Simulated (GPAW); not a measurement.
## HfSeS (P3m1): G0W0 on several meshes in GPAW

Wanted: mesh dependence and cost of G0W0 for HfSeS (P3m1).

Method: LDA and many-body steps on it, plane waves, in GPAW 26.7.0.

Report form: the programs' logs are mostly left out.

## (1) Set-up

Symmetry: P3m1, No. 156, trigonal system. Conventional cell: a = 3.702 Å, b = 3.702 Å, c = 6.283 Å, α = 90.00°, β = 90.00°, γ = 120.00°. Nearest to Hf lie 3 S at 2.54 Å and 3 Se at 2.67 Å. Nearest to Se lie 3 Hf at 2.67 Å. Nearest to S lie 3 Hf at 2.54 Å. Farther neighbours and most contacts between anions are not listed.

Structure file:

```cif
data_structure
_symmetry_space_group_name_H-M 'P 1'
_symmetry_Int_Tables_number 1
_cell_length_a 3.7020
_cell_length_b 3.7020
_cell_length_c 6.2832
_cell_angle_alpha 90.000
_cell_angle_beta 90.000
_cell_angle_gamma 120.000
_cell_volume 74.57
loop_
_atom_site_label
_atom_site_type_symbol
_atom_site_fract_x
_atom_site_fract_y
_atom_site_fract_z
_atom_site_occupancy
Hf1 Hf 0.66667 0.33333 0.98812 1
Se2 Se 0.00000 0.00000 0.24248 1
S3 S 0.33333 0.66667 0.76939 1
```

The cell and positions are those that the Materials Project relaxed with its own functionals (PBE, PBE+U or r2SCAN), kept fixed. Spin-orbit coupling is left out unless a step names it.

## (2) Empty states on the mesh, 3×3×2 mesh, 352 bands

This step: GPAW 26.7.0; DFT, LDA, plane waves, PAW.

The sums over transitions need many empty states on a uniform mesh; this step solves for them.

Contents of run.py:

```python
import json
import numpy as np
from gpaw.mpi import world
from gpaw import GPAW

calc = GPAW('gs.gpw').fixed_density(kpts={'size': (3, 3, 2), 'gamma': True},
    parallel={'domain': 1, 'band': 1},
    txt='nscf.txt')
calc.diagonalize_full_hamiltonian(nbands=352)
calc.write('full.gpw', mode='all')
res = {}
kpts = calc.get_ibz_k_points()
res['kpts'] = kpts
res['eigenvalues'] = [calc.get_eigenvalues(kpt=k) for k in range(len(kpts))]
res['n_electrons'] = calc.get_number_of_electrons()

if world.rank == 0:
    with open('result.json', 'w') as f:
        json.dump(res, f, default=lambda x: x.tolist())
```

Run with:

```
> mpirun -n 4 gpaw python run.py
```

Wall time 13 s (4 MPI ranks of Intel Xeon 6975P-C (Granite Rapids), shared host); peak memory 1.4 GiB; 51 s of CPU time.

This step gave:

* gap: 0.8242 eV
* k of the valence top: 0, 0, 0
* k of the conduction bottom: 0.3333, 0, 0.5
* least direct gap: 1.471 eV
* k points computed: 6
* lowest point of the top converged band, above the valence top: 148.9962 eV

On this mesh the gap is 0.824 eV.

## (3) 3×3×2

Now the one-shot GW correction: screening in the RPA, then the self-energy of the levels asked for.

This step: G0W0 on LDA, plane waves, PAW.

Contents of run.py:

```python
import json
import numpy as np
from gpaw.mpi import world
from gpaw.response.g0w0 import G0W0

gw = G0W0('full.gpw',
    filename='gw',
    kpts=[0, 3],
    bands=(10, 14),
    ecut=48,
    nbands=56,
    integrate_gamma='WS',
    ppa=True)
gw.calculate()
res = {mode: {k: v for k, v in r.items() if k != 'sigma_eskwn'}
       for mode, r in gw.all_results.items()}

if world.rank == 0:
    with open('result.json', 'w') as f:
        json.dump(res, f, default=lambda x: x.tolist())
```

Run with:

```
> mpirun -n 4 gpaw python run.py
```

It took 9 s on 4 MPI ranks; peak memory 1.2 GiB.

Numbers from this step:

```
G0W0 gap on the points computed              : 1.737 eV
least direct G0W0 gap on the computed points : 2.599 eV
Z at the valence top                         : 0.7931
Z at the conduction bottom                   : 0.7987
starting gap on the mesh                     : 0.8242 eV
k of the valence top                         : 0, 0, 0
k of the conduction bottom                   : 0.3333, 0, 0.5
```

The gap on the mesh goes from 0.82 eV to 1.74 eV, a correction of +0.91 eV.

## (4) Empty states on the mesh, 6×6×4 mesh, 66 bands

This step: DFT, LDA, plane waves, PAW.

Contents of run.py:

```python
import json
import numpy as np
from gpaw.mpi import world
from gpaw import GPAW

calc = GPAW('gs.gpw').fixed_density(kpts={'size': (6, 6, 4), 'gamma': True},
    nbands=77,
    convergence={'bands': 66},
    txt='nscf.txt')
calc.write('full.gpw', mode='all')
res = {}
kpts = calc.get_ibz_k_points()
res['kpts'] = kpts
res['eigenvalues'] = [calc.get_eigenvalues(kpt=k) for k in range(len(kpts))]
res['n_electrons'] = calc.get_number_of_electrons()

if world.rank == 0:
    with open('result.json', 'w') as f:
        json.dump(res, f, default=lambda x: x.tolist())
```

Run with:

```
> mpirun -n 4 gpaw python run.py
```

The job ended after 19 s (4 MPI ranks; peak memory 0.79 GiB; 74 s of CPU time).

Numbers from this step:

```
gap                                                           : 0.6467 eV
k of the valence top                                          : 0, 0, 0
k of the conduction bottom                                    : 0.5, 0.5, 0.5
least direct gap                                              : 1.471 eV
k points computed                                             : 24
lowest point of the top converged band, above the valence top : 38.26 eV
```

On this mesh the gap is 0.647 eV.

## (5) 6×6×4

This step: G0W0 on LDA, plane waves, PAW.

Contents of run.py:

```python
import json
import numpy as np
from gpaw.mpi import world
from gpaw.response.g0w0 import G0W0

gw = G0W0('full.gpw',
    filename='gw',
    kpts=[0, 23],
    bands=(10, 14),
    ecut=48,
    nbands=56,
    integrate_gamma='WS',
    ppa=True)
gw.calculate()
res = {mode: {k: v for k, v in r.items() if k != 'sigma_eskwn'}
       for mode, r in gw.all_results.items()}

if world.rank == 0:
    with open('result.json', 'w') as f:
        json.dump(res, f, default=lambda x: x.tolist())
```

Run with:

```
> mpirun -n 4 gpaw python run.py
```

It took 63 s on 4 MPI ranks; peak memory 1.7 GiB.

This step gave:

```yaml
g0w0_gap_on_the_points_computed: 1.427 eV
least_direct_g0w0_gap_on_the_computed_points: 2.488 eV
z_at_the_valence_top: 0.7951
z_at_the_conduction_bottom: 0.8002
starting_gap_on_the_mesh: 0.6467 eV
k_of_the_valence_top: 0, 0, 0
k_of_the_conduction_bottom: 0.5, 0.5, 0.5
```

Against G0W0 in GPAW (3×3×2 mesh, 56 bands, screening to 48 eV, Godby-Needs plasmon pole), the gap moves by −0.309 eV.

## (6) Side by side

Times are wall times on 4 MPI ranks of Intel Xeon 6975P-C (Granite Rapids), shared host, good to a factor of about two.

| run | mesh | bands | screening cutoff (eV) | DFT gap (eV) | gap on the mesh (eV) | direct (eV) | time |
| --- | --- | --- | --- | --- | --- | --- | --- |
| 3×3×2 | 3×3×2 | 56 | 48 | 0.824 | 1.737 | 2.599 | 9 s |
| 6×6×4 | 6×6×4 | 56 | 48 | 0.647 | 1.427 | 2.488 | 63 s |

## (7) What came out

| Quantity | Value |
| --- | --- |
| 3×3×2 | 1.737 eV |
| 6×6×4 | 1.427 eV |
| known limits | not at the basis limit; no spin-orbit coupling; coarse k mesh |

What this shows: 6×6×4: −0.309 eV against 3×3×2, −0.178 eV of it in the start. Bands and cutoff are finite, so the gap is not at the basis limit. The miss can reach some tenths of an eV and take either sign; the mesh is an error of its own. These stock PAW sets were not made for GW; the filled d or f shell of Hf and Se lies in the frozen core, which bears on start and correction. In the G0W0 runs levels were corrected at 2 k points alone, so a gap called «on the mesh» is the least over those, and an edge elsewhere would be missed. A denser mesh or path gives a starting gap of 0.65 eV: the GW mesh misses a band edge, so its gaps are not the fundamental one. The 3×3×2 mesh is coarse for this cell, which bears on the long-range parts of exchange and screening. The many-body steps are scalar-relativistic: spin-orbit coupling is not in them.

[Paths, hosts, dates, memory and timing lines, banners, echoed tables and standing remarks are left out of the program output.]

[Logs are printed without paths, hosts, clocks, repeated set-up lines and the standing remarks that a program may print on its own settings, such as how far it seeks lower states.]

[Runs of the session that timed out or met a known fault of the program may be left out.]

[Hosts, paths, dates, database ids (printed as entryN), source tags and the programs' standing remarks are cut or masked in the printed files.]
